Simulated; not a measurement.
## ZnSe (Stilleite, F-43m): energy less the reference against strain, fitted and tested on a withheld row

System: ZnSe (Stilleite, F-43m), 1 Zn and 1 Se in the cell. From the study “ZnSe (Stilleite, F-43m) under uniaxial strain along [110]”.

Method: DFT LDA, scalar-relativistic, plane waves, PAW; PAW set soft_1. Settings shared by all rows: cutoff 420 eV. The PAW files were made for PBE; the program adapts parts of them to the functional of the run, but their partial waves stay those of PBE, an approximation that was not tested in this session. Only the zone centre was solved, so an instability at another wavevector cannot show here.

Stress is positive in compression; energies are extrapolated to zero smearing, and E0 is that at rest; the edges not held and the atoms are relaxed in each cell.

The table, with one value held back:

```csv
strain (%),energy less the reference (meV/atom)
-4,?
-3,5.433
-2,2.378
-1,0.587
0,0.000
1,0.570
2,2.236
3,4.948
4,8.648
```

**Question.** What energy less the reference should the row at strain = -4 % hold? Fit a suitable law to the other rows.

**Law.** Counted from rest, the energy starts with the square of the strain, and a cubic term holds the first anharmonic part. In symbols, E = c2 x² + c3 x³, x in %, with energy less the reference in meV/atom.

**Fit.** Least squares on 7 rows gives c2 = 0.57665 and c3 = -0.0090192.

```csv
strain (%),computed,fit,computed − fit
-3,5.433,5.4334,-0.0004
-2,2.378,2.3788,-0.0008
-1,0.587,0.5857,0.0013
1,0.570,0.5676,0.0024
2,2.236,2.2344,0.0016
3,4.948,4.9463,0.0017
4,8.648,8.6492,-0.0012
```

The cubic term is negative, so stretching costs less than compression of the same size.

**Prediction.** At strain = -4 % the law predicts 9.8036 meV/atom. The computed value is 9.807 meV/atom, 0.0034 above the prediction. The row lies beyond the fitted rows, so this is an extrapolation. The miss is 2.3 times the rms residual of the fit, 0.0014.

Wall times in the study that this comes from, which may hold more runs than are used here (LDA, ZnSe, 2 atoms, cutoff 420 eV), all on 4 threads of Arm Neoverse V1, shared host:

| run | k-mesh | runs | wall time |
| --- | --- | --- | --- |
| cell relaxation | 8×8×8 | 1 | 4.5 s |
| cell relaxation | 12×12×12 | 9 | 4.5 to 36 s each |
| DFPT phonons | 12×12×12 | 9 | 55 to 64 s each |

[Logs are printed without paths, hosts, clocks, repeated set-up lines and the standing remarks that a program may print on its own settings, such as how far it seeks lower states.]

[Hosts, paths, dates, database ids (printed as entryN), source tags and the programs' standing remarks are cut or masked in the printed files.]
